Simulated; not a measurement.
# BP (F-43m): Bi_B, q = 0

How does the lattice of BP (F-43m) respond to Bi_B at charge 0, and which states lie at the filling edge? The model is a cell of 54 host atoms with 1 B taken out and 1 Bi put in.

Program: an electronic-structure code. Level of theory: plane-wave PAW DFT, r2SCAN; relaxation and single points of a defect supercell. Results are calculated unless marked as measured.

## (1) The structure

The cell holds 54 atoms: 26 B, 27 P and 1 Bi. Cell: a = 9.623 Å, b = 9.623 Å, c = 9.623 Å, α = 60.0°, β = 60.0°, γ = 60.0°. It derives from BP (space group F-43m). Nearest the centre at fractional (0.667, 0.333, 0.667): Bi47 at 0.00 Å, P22 at 1.96 Å, P40 at 1.96 Å, P24 at 1.96 Å, P28 at 1.96 Å, B41 at 3.21 Å, B35 at 3.21 Å, B29 at 3.21 Å.

Structure file:

```xyz
54
Lattice="0.0000 6.8046 6.8046 6.8046 0.0000 6.8046 6.8046 6.8046 0.0000" Properties=species:S:1:pos:R:3 pbc="T T T"
B     0.0000    0.0000    0.0000
P     3.4023    3.4023    3.4023
B     2.2682    2.2682    0.0000
P     5.6705    5.6705    3.4023
B     4.5364    4.5364    0.0000
P     7.9386    7.9386    3.4023
B     2.2682    0.0000    2.2682
P     5.6705    3.4023    5.6705
B     4.5364    2.2682    2.2682
P     7.9386    5.6705    5.6705
B     6.8046    4.5364    2.2682
P    10.2068    7.9386    5.6705
B     4.5364    0.0000    4.5364
P     7.9386    3.4023    7.9386
B     6.8046    2.2682    4.5364
P    10.2068    5.6705    7.9386
B     9.0727    4.5364    4.5364
P    12.4750    7.9386    7.9386
B     0.0000    2.2682    2.2682
P     3.4023    5.6705    5.6705
B     2.2682    4.5364    2.2682
P     5.6705    7.9386    5.6705
B     4.5364    6.8046    2.2682
P     7.9386   10.2068    5.6705
B     2.2682    2.2682    4.5364
P     5.6705    5.6705    7.9386
B     4.5364    4.5364    4.5364
P     7.9386    7.9386    7.9386
B     6.8046    6.8046    4.5364
P    10.2068   10.2068    7.9386
B     4.5364    2.2682    6.8046
P     7.9386    5.6705   10.2068
B     6.8046    4.5364    6.8046
P    10.2068    7.9386   10.2068
B     9.0727    6.8046    6.8046
P    12.4750   10.2068   10.2068
B     0.0000    4.5364    4.5364
P     3.4023    7.9386    7.9386
B     2.2682    6.8046    4.5364
P     5.6705   10.2068    7.9386
B     4.5364    9.0727    4.5364
P     7.9386   12.4750    7.9386
B     2.2682    4.5364    6.8046
P     5.6705    7.9386   10.2068
B     4.5364    6.8046    6.8046
P     7.9386   10.2068   10.2068
Bi    6.8046    9.0727    6.8046
P    10.2068   12.4750   10.2068
B     4.5364    4.5364    9.0727
P     7.9386    7.9386   12.4750
B     6.8046    6.8046    9.0727
P    10.2068   10.2068   12.4750
B     9.0727    9.0727    9.0727
P    12.4750   12.4750   12.4750
```

The host's dielectric constants go in as inputs: 9.31 for the electrons alone, 9.42 with the ions, computed on the host (DFPT, PBEsol, on the r2SCAN cell), and a cell off the functional's own equilibrium shifts the ionic part.

The cell's shortest repeat is 9.6 Å.

## (2) Relaxation, r2SCAN

Each atom starts 0.05 Å or so off its site in a random direction: a symmetric start keeps its symmetry, and would miss off-centre moves and Jahn–Teller distortions. Forces are taken on a 2×2×2 shifted mesh.

Input file q0.relax/input.yaml:

```yaml
crystal:
  lattice:
    - [0.0, 2.26818541, 2.26818541]
    - [2.26818541, 0.0, 2.26818541]
    - [2.26818541, 2.26818541, 0.0]
  atoms:
    - { symbol: B, position: [0.0, 0.0, 0.0] }
    - { symbol: P, position: [0.75, 0.75, 0.75] }
  supercell: [3, 3, 3]
  defects: [{ substitution: { at: 46, symbol: Bi } }]
basis:
  ecutwfc: 500
  xc_grid: 2
hamiltonian:
  xc: r2scan
  pseudopotentials: { kind: paw, paw: { folder: soft_1 } }
kpoints:
  mp_grid: { grid: [2, 2, 2], shift: [0.5, 0.5, 0.5] }
scf:
  occupations: { method: fixed }
  max_iter: 60
output:
  forces: true
  charged_corrections: { epsilon: 9.31, static_epsilon: 9.42 }
relax:
  f_tol: 0.02
  max_steps: 80
  random_displacement: { amplitude: 0.05, seed: 6113 }
checkpoint:
  write: "../q0.relax.run"
  compress: false
  write_wavefunctions: true
  write_every: 100000
```

Run with:

```sh
> dft run input.yaml --threads 4 --pin off --max-ram 7536MiB --backend cpu --events-out ev --progress --plain --runs-dir out
```

Numbers of over 12 decimals in the logs are rounded to 6 here.

The program printed:

```text
[... repeated set-up lines and file paths are left out, and long positions are rounded to six places ...]
Engine: dft, aarch64-unknown-linux-gnu
Pseudopotentials: kind: paw
Pseudopotential: B, paw, valence charge 3, recommended cutoff 500 eV (meta_gga), soft_1/B.paw
Pseudopotential: P, paw, valence charge 5, recommended cutoff 500 eV (meta_gga), soft_1/P.paw
Pseudopotential: Bi, paw, valence charge 15, recommended cutoff 500 eV (meta_gga), soft_1/Bi.paw
Functional definition: r2SCAN
  parameter k0 = 0.174
  parameter k1 = 0.065
  parameter a1 = 4.9479
  exchange = r2scan_x(k0 = k0, k1 = k1, a1 = a1)
  correlation = r2scan_c
Crystal: 54 atoms, lattice volume = 630.129 Å³
Basis set: ecut = 500 eV, 16049 PW (Γ), exchange–correlation on 144×144×144 points (8 copies of the dense FFT grid, shifted against one another)
Bands: 168, of which v1, the nominal top of the filled ones, is band 114 counted from 1 (113 counted from 0)
Symmetry: 1 space group operations
k-points: 4 of 8 (time reversal used)
Non-local potential: B, projectors of the file, l = 0: 2, l = 1: 2, l = 2: 1
Non-local potential: P, projectors of the file, l = 0: 2, l = 1: 2, l = 2: 1
Non-local potential: Bi, projectors of the file, l = 0: 2, l = 1: 2, l = 2: 2, l = 3: 1
PAW form: soft (Blöchl's): semilocal exchange-correlation on the pseudo side does not see the compensation charge
PAW frozen core: B, regenerated for the run's functional (the file was generated under x = pbe(κ = 0.804, μ = 0.219515), c = pbe(β = 0.066725))
PAW frozen core: P, regenerated for the run's functional (the file was generated under x = pbe(κ = 0.804, μ = 0.219515), c = pbe(β = 0.066725))
PAW frozen core: Bi, regenerated for the run's functional (the file was generated under x = pbe(κ = 0.804, μ = 0.219515), c = pbe(β = 0.066725))
PAW one-centre angular grid: B, 302 points (default); XC on 223 of its mesh's 2233 points in the sphere
PAW one-centre angular grid: P, 302 points (default); XC on 160 Gauss nodes
PAW one-centre angular grid: Bi, 590 points (default); XC on 160 Gauss nodes
Initial density: superposition of atomic densities (chi_scale 0.1, normalization cell, long waves kept (reshape's long-wave potential 0.03 eV rms))
Initial wavefunctions: pseudopotential atomic-orbital guess
Functional: x = r2scan, c = r2scan; τ floored in thin density (d = 2e-4 eV/Å³)
SCF iter   1: F=—  HF=-36992.198116 eV  |F-HF|=—  |Δ(HF+E_count)|=         —  Δρ=8.52e-2  dr2=5.19e1  dr2_τ=5.73e0  ethr=3.10e-3  ⟨swp⟩=8.0  Hψ=2750  notcnv=0  defer=197
preconditioner: auto → Resta (q_TF=auto, 2.303 Å⁻¹)  ε∞=4.4  [insulator: Δε(μ)=0.040 eV  Ē_g=11.789 eV  n_scr=136 (ndim 8)  ℏωp=21.8 eV  f_vac=0.000  ε∞_Penn≈4.4]
SCF iter   2: F=—  HF=-36982.922905 eV  |F-HF|=—  |Δ(HF+E_count)|=    9.28e0  Δρ=4.26e-2  dr2=1.09e1  dr2_τ=2.58e-1  ethr=3.10e-3  ⟨swp⟩=4.5  Hψ=1233  notcnv=0  defer=202
SCF iter   3: F=—  HF=-36981.815814 eV  |F-HF|=—  |Δ(HF+E_count)|=    1.11e0  Δρ=8.96e-3  dr2=5.52e-1  dr2_τ=2.24e-2  ethr=3.10e-3  ⟨swp⟩=4.0  Hψ=1234  notcnv=0  defer=199
SCF iter   4: F=—  HF=-36981.839268 eV  |F-HF|=—  |Δ(HF+E_count)|=   2.35e-2  Δρ=1.75e-3  dr2=1.82e-2  dr2_τ=9.77e-4  ethr=2.42e-4  ⟨swp⟩=3.8  Hψ=963  notcnv=0  defer=208
SCF iter   5: F=—  HF=-36981.841880 eV  |F-HF|=—  |Δ(HF+E_count)|=   2.61e-3  Δρ=4.22e-4  dr2=3.11e-3  dr2_τ=9.49e-5  ethr=7.97e-6  ⟨swp⟩=6.0  Hψ=1621  notcnv=0  defer=208
SCF iter   6: F=—  HF=-36981.841300 eV  |F-HF|=—  |Δ(HF+E_count)|=   5.80e-4  Δρ=1.27e-4  dr2=1.37e-4  dr2_τ=6.51e-6  ethr=1.36e-6  ⟨swp⟩=3.5  Hψ=944  notcnv=0  defer=208
SCF iter   7: F=-36981.841276 eV  HF=-36981.841278 eV  |F-HF|=2.30e-6  |Δ(HF+E_count)|=   2.17e-5  Δρ=3.00e-5  dr2=5.64e-6  dr2_τ=2.64e-7  ethr=4.39e-9  ⟨swp⟩=6.5  Hψ=3324  notcnv=0
SCF 1 converged in 7 iterations: F = -36981.841276 eV  dr2 = 5.64e-6
  greatest PAW one-centre occupation: 0.986 electrons in one spin orbital (limit 2), on the Bi atom at site 46 (counted from 0), in its partial waves of l = 2
relax step   1: F+E_penalty+E_count = -36981.84127590 eV  Δ(F+E_penalty+E_count) = +0.000e0 eV  max|allowed force component| = 1.536e1 eV/Å  Δτ_max = 0.0000 Å  (7 SCF iters, dr2 threshold 1.00e-5 eV, accepted)
[... the SCF cycles and remarks between the steps are left out from here to the last step ...]
relax step   2: F+E_penalty+E_count = -36992.89115555 eV  Δ(F+E_penalty+E_count) = -1.105e1 eV  max|allowed force component| = 6.472e0 eV/Å  Δτ_max = 0.1950 Å  (5 SCF iters, dr2 threshold 1.00e-4 eV, accepted)
relax step   3: F+E_penalty+E_count = -36998.05841085 eV  Δ(F+E_penalty+E_count) = -5.167e0 eV  max|allowed force component| = 2.091e0 eV/Å  Δτ_max = 0.2000 Å  (5 SCF iters, dr2 threshold 1.00e-4 eV, accepted)
relax step   4: F+E_penalty+E_count = -36998.86504533 eV  Δ(F+E_penalty+E_count) = -8.066e-1 eV  max|allowed force component| = 3.425e-1 eV/Å  Δτ_max = 0.1658 Å  (5 SCF iters, dr2 threshold 1.00e-4 eV, accepted)
relax step   5: F+E_penalty+E_count = -36998.88909325 eV  Δ(F+E_penalty+E_count) = -2.405e-2 eV  max|allowed force component| = 6.153e-2 eV/Å  Δτ_max = 0.0257 Å  (4 SCF iters, dr2 threshold 7.33e-6 eV, accepted)
SCF iter   1: F=—  HF=-36998.890652 eV  |F-HF|=—  |Δ(HF+E_count)|=         —  Δρ=2.88e-4  dr2=5.20e-4  dr2_τ=3.25e-4  ethr=3.14e-6  ⟨swp⟩=5.8  Hψ=1359  notcnv=0  defer=208
SCF iter   2: F=—  HF=-36998.890844 eV  |F-HF|=—  |Δ(HF+E_count)|=   1.93e-4  Δρ=1.58e-4  dr2=1.32e-4  dr2_τ=1.02e-6  ethr=2.28e-7  ⟨swp⟩=2.5  Hψ=1039  notcnv=0  defer=208
SCF iter   3: F=—  HF=-36998.890827 eV  |F-HF|=—  |Δ(HF+E_count)|=   1.80e-5  Δρ=2.18e-5  dr2=3.09e-6  dr2_τ=1.57e-7  ethr=5.80e-8  ⟨swp⟩=2.0  Hψ=813  notcnv=0  defer=207
SCF iter   4: F=—  HF=-36998.890620 eV  |F-HF|=—  |Δ(HF+E_count)|=   2.07e-4  Δρ=6.34e-6  dr2=2.45e-7  dr2_τ=1.04e-8  ethr=1.36e-9  ⟨swp⟩=2.8  Hψ=947  notcnv=0  defer=207
SCF iter   5: F=-36998.890620 eV  HF=-36998.890620 eV  |F-HF|=4.07e-9  |Δ(HF+E_count)|=   8.08e-8  Δρ=1.62e-6  dr2=2.50e-8  dr2_τ=9.62e-10  ethr=4.39e-11  ⟨swp⟩=5.0  Hψ=2045  notcnv=0
SCF 6 converged in 5 iterations: F = -36998.890620 eV  dr2 = 2.50e-8
relax step   6: F+E_penalty+E_count = -36998.89062003 eV  Δ(F+E_penalty+E_count) = -1.527e-3 eV  max|allowed force component| = 1.867e-2 eV/Å  Δτ_max = 0.0055 Å  (5 SCF iters, accepted)
NSCF: frozen V_eff on 4 k-points
the band table was solved once a step of the walk had ended and its energy, with any forces and stress, was formed, with the checks that follow a solve (4005 applications of the Hamiltonian). They found nothing against the state; [...]
iter 1 solved again at ethr=1.10e-11 eV; its pass at ethr=3.10e-3 eV (dr2=2.50e-8 eV) is discarded
SCF iter   1: F=—  HF=-36998.890620 eV  |F-HF|=—  |Δ(HF+E_count)|=         —  Δρ=1.62e-6  dr2=2.50e-8  dr2_τ=9.63e-10  ethr=1.10e-11  ⟨swp⟩=1.0  Hψ=1880  notcnv=0
SCF iter   2: F=-36998.890620 eV  HF=-36998.890620 eV  |F-HF|=2.45e-9  |Δ(HF+E_count)|=   2.33e-9  Δρ=9.80e-7  dr2=6.14e-9  dr2_τ=1.20e-10  ethr=1.10e-11  ⟨swp⟩=4.0  Hψ=1393  notcnv=0
SCF 7 converged in 2 iterations: F = -36998.890620 eV  dr2 = 6.14e-9
NSCF: frozen V_eff on 4 k-points
the band table was solved once a step of the walk had ended and its energy, with any forces and stress, was formed, with the checks that follow a solve (2520 applications of the Hamiltonian). They found nothing against the state; [...]
SCF converged after 2 iterations
Free energy (F): -36998.890620 eV
Harris-Foulkes:  -36998.890620 eV  (|F-HF|=2.45e-9)
Internal energy: -36998.890620 eV  (E = F + TS)
E sigma→0 (E₀):  -36998.890620 eV
Fermi energy:    10.907002 eV
--- Per-component energies (eV) ---
  E_band       = 497.312088
  E_kinetic    = 3506.195409
  E_local      = -3111.383637  (includes V_loc(G=0)·N_el)
  E_nonlocal   = 1454.910822
  E_hartree    = 1074.953602
  E_xc         = -2863.255614
  E_vxc        = -3062.731156  (∫ρ·V_xc dr)
  E_paw        = -28043.920494  (= ΣΔE_a)
  E_vpaw       = -581.417266  (= ΣTr[D̂ρ^β])
  E_aug_tail   = 0.000143  (compensation charges beyond the density's cutoff)
  E_vtau       = 141.830446  (kinetic-family band-sum trace: ∫τ·v_τ [+ j·A + Jᵃ·Aᵃ] dr)
  E_ewald      = -9014.333973
  E_core_change = -2.056877  (= ΣΔE_core)
  E_smearing   = -0.000000  (= −TS)
  E_closure    = 0.000000  (closes the sum)
  Σ components = -36998.890620   (vs F -36998.890620, Δ=0.00e0)
--- Forces (eV/Å), atoms counted from 1 ---
  atom   1  B     -0.00038596    -0.00103198    -0.00066396
  atom   2  P      0.00357570    -0.00601834    -0.00208026
  [... 19 atoms left out ...]
  atom  22  P      0.00112630    -0.00084248    -0.00230038
  [... 1 atom left out ...]
  atom  24  P      0.00216957    -0.00388948    -0.00080165
  atom  25  B     -0.00400214    -0.00327833     0.00171347
  [... 2 atoms left out ...]
  atom  28  P      0.00870443    -0.00216448    -0.00031598
  atom  29  B     -0.00593123     0.00223893     0.00205805
  [... 5 atoms left out ...]
  atom  35  B     -0.00577392     0.00034204    -0.00151073
  [... 4 atoms left out ...]
  atom  40  P     -0.01691933     0.01639312     0.01670890
  atom  41  B     -0.00146733    -0.00443512    -0.00175991
  [... 3 atoms left out ...]
  atom  45  B     -0.00120392    -0.00025273    -0.00340628
  [... 1 atom left out ...]
  atom  47  Bi     0.00470268     0.00115913     0.00409291
  [... 7 atoms left out ...]
  max |Σ_I F_I| component: 3.29e-3 eV/Å
--- Band table (eV) ---
  k-point 0: bands = ["-13.8452", "-13.8386", "-13.8365", "-13.7067", [... 160 left out ...] "16.1694", "16.2405", "16.2411", "17.1747"]
  k-point 1: bands = ["-13.8452", "-13.8386", "-13.8365", "-13.7067", [... 160 left out ...] "16.1335", "16.2632", "16.2759", "16.3413"]
  [... further k-points left out ...]
--- Relaxed structure (6 steps of the walk, 6 accepted, 0 SCFs on fresh bases) ---
  F+E_penalty+E_count = -36998.89062003 eV   max|allowed force component| = 1.867e-2 eV/Å
  atoms:
    - { symbol: B, position: [0.000212, -0.000941, -0.000112] }
    - { symbol: P, position: [0.249050, 0.250502, 0.248973] }
    [... 19 atoms left out ...]
    - { symbol: P, position: [0.566013, 0.232152, 0.565629] }
    [... 1 atom left out ...]
    - { symbol: P, position: [0.562284, 0.228311, 0.977753] }
    - { symbol: B, position: [0.326152, 0.333783, 0.005028] }
    [... 2 atoms left out ...]
    - { symbol: P, position: [0.562542, 0.643500, 0.562048] }
    - { symbol: B, position: [0.327288, 0.333702, 0.667195] }
    [... 5 atoms left out ...]
    - { symbol: B, position: [0.326228, 0.671492, 0.667267] }
    [... 4 atoms left out ...]
    - { symbol: P, position: [0.975565, 0.229234, 0.562699] }
    - { symbol: B, position: [0.667585, -0.006460, 0.667223] }
    [... 3 atoms left out ...]
    - { symbol: B, position: [0.667581, 0.333735, 0.327055] }
    [... 1 atom left out ...]
    - { symbol: Bi, position: [0.667594, 0.335310, 0.669488] }
    [... 7 atoms left out ...]
```

The job ended after 2.3 min (4 threads of Arm Neoverse V2, shared host; peak memory 3 GiB).

The steps of the relaxation:

| step | energy less that of the first step (eV) | largest force component (eV/Å) |
| --- | --- | --- |
| 1 | 0.0000 | 15.3635 |
| 2 | -11.0499 | 6.4723 |
| 3 | -16.2171 | 2.0910 |
| 4 | -17.0238 | 0.3425 |
| 5 | -17.0478 | 0.0615 |
| 6 | -17.0493 | 0.0187 |

The atoms that moved most (Å, from the sites as typed, ahead of the random displacement, the mean shift of all atoms taken out):

| atom | dx | dy | dz | length |
| --- | --- | --- | --- | --- |
| P24 | 0.273 | 0.274 | -0.288 | 0.482 |
| P28 | 0.269 | -0.285 | 0.271 | 0.476 |
| P40 | -0.277 | 0.262 | 0.263 | 0.463 |
| P22 | -0.237 | -0.237 | -0.236 | 0.410 |
| B25 | 0.042 | -0.013 | -0.043 | 0.061 |
| B37 | -0.015 | 0.042 | -0.042 | 0.061 |
| B35 | 0.042 | -0.043 | -0.012 | 0.061 |
| B51 | -0.014 | -0.042 | 0.041 | 0.060 |

The largest force component ends at 0.0187 eV/Å, within the tolerance of 0.02 eV/Å. The energy fell by 17.05 eV, counted from the randomly displaced start.

Neighbours of Bi47 at the end:

| atom | distance (Å) |
| --- | --- |
| P40 | 2.421 |
| P28 | 2.422 |
| P24 | 2.423 |
| P22 | 2.425 |
| B43 | 3.221 |
| B53 | 3.223 |
| B11 | 3.229 |
| B25 | 3.258 |
| B35 | 3.261 |
| B37 | 3.264 |
| B51 | 3.270 |
| B5 | 3.273 |
| B9 | 3.276 |
| B29 | 3.294 |
| B41 | 3.300 |
| B45 | 3.303 |

[end of part 1 of 2]

[Logs are printed without paths, hosts, clocks, repeated set-up lines and the standing remarks that a program may print on its own settings, such as how far it seeks lower states.]

[Hosts, paths, dates, database ids (printed as entryN), source tags and the programs' standing remarks are cut or masked in the printed files.]

[A defect's name tells the site on which it was built; relaxed atoms can leave that site.]

[For some hosts the program warned that the k-mesh of the response run may be too coarse for force constants and the static dielectric constant; such warnings are not shown here.]
